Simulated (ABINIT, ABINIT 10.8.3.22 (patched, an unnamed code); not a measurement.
# BN (R3m): changed settings of a GW run in ABINIT

A base run on BN (R3m), then changed inputs.

Main program and level: ABINIT 10.8.3.22 (patched build); LDA and many-body steps on it, plane waves.

## 1. The structure

The structure is trigonal, space group R3m (No. 160). The conventional cell has a = 2.502 Å, b = 2.502 Å, c = 10.119 Å, α = 90.00°, β = 90.00°, γ = 120.00°. B has 3 N at 1.44 Å nearest. Nearest to N lie 3 B at 1.44 Å. Farther neighbours and most contacts between anions are not listed.

The cell and positions are those that the Materials Project relaxed with its own functionals (PBE, PBE+U or r2SCAN), kept fixed. This is not the form that BN usually takes at ambient conditions.

## 2. Screening, 6×6×6 mesh, 16 bands, screening to 114.3 eV

This step: ABINIT 10.8.3.22 (patched build); RPA screening on LDA, plane waves, norm-conserving pseudopotentials.

The RPA dielectric matrix is built and inverted for each q.

run.abi

```
acell 3*1.0 Angstrom
rprim 
  1.251121783212 0.722335498301 3.372934403305
  -1.251121783212 0.722335498301 3.372934403305
  -0.000000000000 -1.444670996678 3.372934403289
ntypat 2
znucl 5 7
natom 2
typat 1 2
xred 
  0.999671200000 0.999671200000 0.999671200000
  0.332761800000 0.332761800000 0.332761800000
pp_dirpath "pseudos"
pseudos "B.upf, N.upf"
ecut 36
ngkpt 6 6 6
nshiftk 1
shiftk 0 0 0
kptopt 1
chksymbreak 0
istwfk *1
occopt 1
irdwfk 1
optdriver 3
nband 16
ecuteps 4.2
inclvkb 2
awtr 1
symchi 1
indata_prefix "in"
outdata_prefix "out"
tmpdata_prefix "tmp"
```

Run with:

```
$ abinit run.abi > log
```

Output:

```text
.Version 10.8.3.22 of ABINIT. v10.8.2 released Aug 2026.

 Symmetries : space group R3 m (#160); Bravais hR (rhombohedral)
[... echo of the input left out ...]
== DATASET  1 ==================================================================
-   mpi_nproc: 1, omp_nthreads: -1 (-1 if OMP is not activated)

--- !DatasetInfo
iteration_state: {dtset: 1, }
dimensions: {natom: 2, nkpt: 32, mband: 16, nsppol: 1, nspinor: 1, nspden: 1, mpw: 1289, }
cutoff_energies: {ecut:  36.0, pawecutdg:  -1.0, }
electrons: {nelect:   8.00000000E+00, charge:   0.00000000E+00, occopt:   1.00000000E+00, tsmear:   1.00000000E-02, }

 SCREENING: Calculation of the susceptibility and dielectric matrices

 Based on a program developped by R.W. Godby, V. Olevano, G. Onida, and L. Reining.
 Incorporated in ABINIT by V. Olevano, G.-M. Rignanese, and M. Torrent.
.Using double precision arithmetic ; gwpc =  8

[... cell and pseudopotentials left out ...]
--------------------------------------------------------------------------------

 ==== K-mesh for the wavefunctions ====
 Number of points in the irreducible wedge :    32
[... list of points left out ...]
 Together with  6 symmetry operations and time-reversal symmetry
 yields   216 points in the full Brillouin Zone.

 ==== Q-mesh for the screening function ====
 Number of points in the irreducible wedge :    32
[... list of points left out ...]
 Together with  6 symmetry operations and time-reversal symmetry
 yields   216 points in the full Brillouin Zone.

 setmesh: FFT mesh size selected  =    25x   25x   25
          total number of points  =        15625

 vcoul_init : cutoff-mode = AUXILIARY_FUNCTION
 q-points for optical limit:   1
     1)      0.000010    0.000020    0.000030

- screening: taking advantage of time-reversal symmetry
- Maximum band index for partially occupied states nbvw = 4
- Remaining bands to be divided among processors   nbcw = 12
- Number of bands treated by each node ~12

 Number of electrons calculated from density =    8.0000; Expected =    8.0000
 average of density, n =  0.064818
 r_s =    1.5443
 omega_plasma =   24.5586 [eV]

 calculating chi0 at frequencies [eV] :
  1    0.000000E+00    0.000000E+00
  2    0.000000E+00    2.455859E+01

--------------------------------------------------------------------------------
  q-point number  1        q = ( 0.000000, 0.000000, 0.000000) [r.l.u.]
--------------------------------------------------------------------------------
[... chi0 elements left out ...]
 For q-point:  0.000010 0.000020 0.000030
  dielectric constant =   3.8726
  dielectric constant without local fields =   4.2028

  Average fulfillment of the sum rule on Im[epsilon] for q-point    1 :     34.86  [%]
[... wings left out ...]
  q-point number  2        q = ( 0.166667, 0.000000, 0.000000) [r.l.u.]
--------------------------------------------------------------------------------
[... chi0 elements left out ...]
  Average fulfillment of the sum rule on Im[epsilon] for q-point    2 :     73.99  [%]

 [... 30 further q-points ...]
```

Elapsed: 41 s, on 1 MPI rank of Arm Neoverse V1, shared host; peak memory 0.2 GiB.

Numbers from this step:

```
ε∞ with local fields, on this mesh, along the program's q direction : 3.873
the same without local fields                                       : 4.203
plasma frequency                                                    : 24.56 eV
plane waves in the screening matrix                                 : 53
```

Local fields lower ε∞ by 8 %.

## 3. Base

The self-energy is evaluated for the states that the input lists, and the levels follow from it, in one-shot runs by the linearised quasiparticle equation.

This step: G0W0 on LDA, plane waves, norm-conserving pseudopotentials.

Edit run.abi of step 2 so:

```diff
@@ -23,8 +23,19 @@
 irdwfk 1
-optdriver 3
+optdriver 4
 nband 16
+gwcalctyp 0
+ecutsigx 36
+symsigma 1
+nkptgw 3
+kptgw 
+  -0.3333333333 0.3333333333 0.0000000000
+  0.5000000000 0.5000000000 0.0000000000
+  0.0000000000 0.0000000000 0.0000000000
+bdgw 
+  3 6
+  3 6
+  3 7
 ecuteps 4.2
-inclvkb 2
-awtr 1
-symchi 1
+irdscr 1
+ppmodel 1
 indata_prefix "in"
```

Run with:

```
$ abinit run.abi > log
```

Output:

```text
.Version 10.8.3.22 of ABINIT. v10.8.2 released Aug 2026.

 Symmetries : space group R3 m (#160); Bravais hR (rhombohedral)
[... echo of the input left out ...]
== DATASET  1 ==================================================================
-   mpi_nproc: 1, omp_nthreads: -1 (-1 if OMP is not activated)

--- !DatasetInfo
iteration_state: {dtset: 1, }
dimensions: {natom: 2, nkpt: 32, mband: 16, nsppol: 1, nspinor: 1, nspden: 1, mpw: 1289, }
cutoff_energies: {ecut:  36.0, pawecutdg:  -1.0, }
electrons: {nelect:   8.00000000E+00, charge:   0.00000000E+00, occopt:   1.00000000E+00, tsmear:   1.00000000E-02, }

 SIGMA: Calculation of the GW corrections

 Based on a program developped by R.W. Godby, V. Olevano, G. Onida, and L. Reining.
 Incorporated in ABINIT by V. Olevano, G.-M. Rignanese, and M. Torrent.
.Using double precision arithmetic ; gwpc =  8

[... cell and pseudopotentials left out ...]
--------------------------------------------------------------------------------

 ==== K-mesh for the wavefunctions ====
 Number of points in the irreducible wedge :    32
[... list of points left out ...]
 Together with  6 symmetry operations and time-reversal symmetry
 yields   216 points in the full Brillouin Zone.

 ==== Q-mesh for screening function ====
 Number of points in the irreducible wedge :    32
[... list of points left out ...]
 Together with  6 symmetry operations and time-reversal symmetry
 yields   216 points in the full Brillouin Zone.

 vcoul_init : cutoff-mode = AUXILIARY_FUNCTION
 q-points for optical limit:   1
     1)      0.000010    0.000020    0.000030
 setmesh: FFT mesh size selected  =    40x   40x   40
          total number of points  =        64000

 Number of electrons calculated from density =    8.0000; Expected =    8.0000
 average of density, n =  0.064818
 r_s =    1.5443
 omega_plasma =   24.5586 [eV]

 === KS Band Gaps ===
  >>>> For spin  1
   Minimum direct gap =   4.5877 [eV], located at k-point      :  -0.3333  0.3333  0.0000
   Fundamental gap    =   4.1319 [eV], Top of valence bands at :  -0.3333  0.3333  0.0000
                                       Bottom of conduction at :   0.5000  0.5000  0.0000
 SIGMA fundamental parameters:
 PLASMON POLE MODEL  1
 number of plane-waves for SigmaX                 1259
 number of plane-waves for SigmaC and W             53
 number of plane-waves for wavefunctions          1259
 number of bands                                    16
 number of independent spin polarizations            1
 number of spinorial components                      1
 number of k-points in IBZ                          32
 number of q-points in IBZ                          32
 number of symmetry operations                       6
 number of k-points in BZ                          216
 number of q-points in BZ                          216
 number of frequencies for dSigma/dE                 9
 frequency step for dSigma/dE [eV]                0.25
 number of omega for Sigma on real axis              0
 max omega for Sigma on real axis  [eV]           0.00
 zcut for avoiding poles [eV]                     0.10

 EPSILON^-1 parameters (SCR file):
 dimension of the eps^-1 matrix on file             53
 dimension of the eps^-1 matrix used                53
 number of plane-waves for wavefunctions          1259
 number of bands                                    16
 number of q-points in IBZ                          32
 number of frequencies                               2
 number of real frequencies                          1
 number of imag frequencies                          1

 matrix elements of self-energy operator (all in [eV])

 Perturbative Calculation

--- !SelfEnergy_ee
iteration_state: {dtset: 1, }
kpoint     : [  -0.333,    0.333,    0.000, ]
spin       : 1
KS_gap     :    4.588
QP_gap     :    6.328
Delta_QP_KS:    1.740
data: !SigmaeeData |
     Band     E0 <VxcDFT>   SigX SigC(E0)      Z dSigC/dE  Sig(E)    E-E0       E
        3  -4.648 -15.963 -22.788   5.109   0.776  -0.289 -17.294  -1.331  -5.979
        4   2.395 -16.410 -19.886   3.147   0.806  -0.241 -16.675  -0.266   2.129
        5   6.983 -11.164  -5.695  -3.694   0.831  -0.204  -9.689   1.474   8.457
        6  14.468  -9.591  -3.736  -4.024   0.839  -0.192  -8.055   1.536  16.004

--- !SelfEnergy_ee
iteration_state: {dtset: 1, }
kpoint     : [   0.500,    0.500,    0.000, ]
spin       : 1
KS_gap     :    5.326
QP_gap     :    7.204
Delta_QP_KS:    1.878
data: !SigmaeeData |
     Band     E0 <VxcDFT>   SigX SigC(E0)      Z dSigC/dE  Sig(E)    E-E0       E
        3  -1.762 -17.243 -22.808   4.590   0.796  -0.256 -18.019  -0.776  -2.538
        4   1.201 -15.176 -19.036   3.254   0.805  -0.242 -15.664  -0.488   0.713
[...]
--- !SelfEnergy_ee
iteration_state: {dtset: 1, }
kpoint     : [   0.000,    0.000,    0.000, ]
spin       : 1
KS_gap     :    6.183
QP_gap     :    7.653
Delta_QP_KS:    1.470
data: !SigmaeeData |
     Band     E0 <VxcDFT>   SigX SigC(E0)      Z dSigC/dE  Sig(E)    E-E0       E
[...]
5   7.279  -8.999  -4.376  -3.485   0.852  -0.173  -8.029   0.971   8.249
        6  14.067 -14.384  -7.395  -3.878   0.835  -0.198 -11.787   2.597  16.664
        7  14.067 -14.384  -7.395  -3.878   0.835  -0.198 -11.787   2.597  16.664

== END DATASET(S) ==============================================================
================================================================================

 -outvars: echo values of variables after computation  --------
           etotal      0.0000000000E+00
            nband          16
             nkpt          32
          spgroup         160
 [... the other variables as echoed above ...]

 Calculation completed.
```

Wall time 8.5 s (1 MPI rank); peak memory 0.26 GiB.

Numbers from this step:

```
G0W0 gap on the points computed              : 5.788 eV
starting gap on the mesh                     : 4.132 eV
k of the valence top                         : -0.3333, 0.3333, 0
k of the conduction bottom                   : 0.5, 0.5, 0
Z at the valence top                         : 0.806
Z at the conduction bottom                   : 0.838
least direct G0W0 gap on the computed points : 6.328 eV
```

The gap on the mesh goes from 4.13 eV to 5.79 eV, a correction of +1.66 eV.

## 4. Smaller part of the screening matrix

Edit run.abi of step 3 so:

```diff
@@ -37,3 +37,3 @@
   3 7
-ecuteps 4.2
+ecuteps 2.1
 irdscr 1
```

Run with:

```
$ abinit run.abi > log
```

Output:

```text
.Version 10.8.3.22 of ABINIT. v10.8.2 released Aug 2026.

 Symmetries : space group R3 m (#160); Bravais hR (rhombohedral)
[... echo of the input left out ...]
== DATASET  1 ==================================================================
-   mpi_nproc: 1, omp_nthreads: -1 (-1 if OMP is not activated)

--- !DatasetInfo
iteration_state: {dtset: 1, }
dimensions: {natom: 2, nkpt: 32, mband: 16, nsppol: 1, nspinor: 1, nspden: 1, mpw: 1289, }
cutoff_energies: {ecut:  36.0, pawecutdg:  -1.0, }
electrons: {nelect:   8.00000000E+00, charge:   0.00000000E+00, occopt:   1.00000000E+00, tsmear:   1.00000000E-02, }

 SIGMA: Calculation of the GW corrections

 Based on a program developped by R.W. Godby, V. Olevano, G. Onida, and L. Reining.
 Incorporated in ABINIT by V. Olevano, G.-M. Rignanese, and M. Torrent.
.Using double precision arithmetic ; gwpc =  8

[... cell and pseudopotentials left out ...]
--------------------------------------------------------------------------------

 ==== K-mesh for the wavefunctions ====
 Number of points in the irreducible wedge :    32
[... list of points left out ...]
 Together with  6 symmetry operations and time-reversal symmetry
 yields   216 points in the full Brillouin Zone.

 ==== Q-mesh for screening function ====
 Number of points in the irreducible wedge :    32
[... list of points left out ...]
 Together with  6 symmetry operations and time-reversal symmetry
 yields   216 points in the full Brillouin Zone.

 vcoul_init : cutoff-mode = AUXILIARY_FUNCTION
 q-points for optical limit:   1
     1)      0.000010    0.000020    0.000030
 setmesh: FFT mesh size selected  =    40x   40x   40
          total number of points  =        64000

 Number of electrons calculated from density =    8.0000; Expected =    8.0000
[...]
number of plane-waves for wavefunctions          1259
 number of bands                                    16
 number of q-points in IBZ                          32
 number of frequencies                               2
 number of real frequencies                          1
 number of imag frequencies                          1

 matrix elements of self-energy operator (all in [eV])

 Perturbative Calculation

--- !SelfEnergy_ee
iteration_state: {dtset: 1, }
kpoint     : [  -0.333,    0.333,    0.000, ]
spin       : 1
KS_gap     :    4.588
QP_gap     :    6.449
Delta_QP_KS:    1.861
data: !SigmaeeData |
     Band     E0 <VxcDFT>   SigX SigC(E0)      Z dSigC/dE  Sig(E)    E-E0       E
        3  -4.648 -15.963 -22.788   5.104   0.784  -0.275 -17.312  -1.349  -5.997
        4   2.395 -16.410 -19.886   3.077   0.816  -0.225 -16.736  -0.326   2.069
        5   6.983 -11.164  -5.695  -3.628   0.834  -0.199  -9.629   1.535   8.518
[...]
--- !SelfEnergy_ee
iteration_state: {dtset: 1, }
kpoint     : [   0.500,    0.500,    0.000, ]
spin       : 1
KS_gap     :    5.326
QP_gap     :    7.302
Delta_QP_KS:    1.977
data: !SigmaeeData |
     Band     E0 <VxcDFT>   SigX SigC(E0)      Z dSigC/dE  Sig(E)    E-E0       E
[...]
--- !SelfEnergy_ee
iteration_state: {dtset: 1, }
kpoint     : [   0.000,    0.000,    0.000, ]
spin       : 1
KS_gap     :    6.183
QP_gap     :    7.620
Delta_QP_KS:    1.437
data: !SigmaeeData |
     Band     E0 <VxcDFT>   SigX SigC(E0)      Z dSigC/dE  Sig(E)    E-E0       E
[...]
6  14.067 -14.384  -7.395  -3.842   0.838  -0.193 -11.746   2.638  16.705
        7  14.067 -14.384  -7.395  -3.842   0.838  -0.193 -11.746   2.638  16.705

== END DATASET(S) ==============================================================
================================================================================

 -outvars: echo values of variables after computation  --------
           etotal      0.0000000000E+00
            nband          16
             nkpt          32
          spgroup         160
 [... the other variables as echoed above ...]

 Calculation completed.
```

Wall time 7 s (1 MPI rank); peak memory 0.25 GiB.

This step gave:

| Quantity | Value |
| --- | --- |
| G0W0 gap on the points computed | 5.879 eV |
| starting gap on the mesh | 4.132 eV |
| k of the valence top | -0.3333, 0.3333, 0 |
| k of the conduction bottom | 0.5, 0.5, 0 |
| Z at the valence top | 0.816 |
| Z at the conduction bottom | 0.841 |
| least direct G0W0 gap on the computed points | 6.449 eV |

## 5. The runs together

Times are wall times on 1 MPI rank of Arm Neoverse V1, shared host, good to a factor of about two. A run's time includes the screening step that it read.

| run | mesh | bands | screening cutoff (eV) | DFT gap (eV) | gap on the mesh (eV) | direct (eV) | ε∞ used | time |
| --- | --- | --- | --- | --- | --- | --- | --- | --- |
| base | 6×6×6 | 16 | 114.3 | 4.132 | 5.788 | 6.328 | 3.87 | 49 s |
| smaller part of the screening matrix | 6×6×6 | 16 | 57.1 | 4.132 | 5.879 | 6.449 | 3.87 | 48 s |

## 6. Summary of results

```
base                                 : 5.788 eV
smaller part of the screening matrix : 5.879 eV
known limits                         : not at the basis limit
```

What this shows: Smaller part of the screening matrix: +0.091 eV against base (keys changed: ecuteps). Bands and cutoff are finite, so the gap is not at the basis limit. The miss can reach some tenths of an eV and take either sign; the mesh is an error of its own. In the G0W0 runs levels were corrected at 3 k points alone, so a gap called «on the mesh» is the least over those, and an edge elsewhere would be missed. A denser mesh or path gives a starting gap of 4.08 eV: the GW mesh misses a band edge, so its gaps are not the fundamental one.

[Paths, hosts, dates, memory and timing lines, banners, echoed tables and standing remarks are left out of the program output.]

[Logs are printed without paths, hosts, clocks, repeated set-up lines and the standing remarks that a program may print on its own settings, such as how far it seeks lower states.]

[Runs of the session that timed out or met a known fault of the program may be left out.]

[Hosts, paths, dates, database ids (printed as entryN), source tags and the programs' standing remarks are cut or masked in the printed files.]

[G0W0 gaps are taken among the corrected bands and points alone; a level outside them can change the order at an edge.]

[Where the unnamed code stands beside ABINIT at settings called matched, ABINIT's density can come from a denser mesh and the files from another edition; pairs whose starting gaps differed by over 0.03 eV were left out, so agreement reads better than it is.]
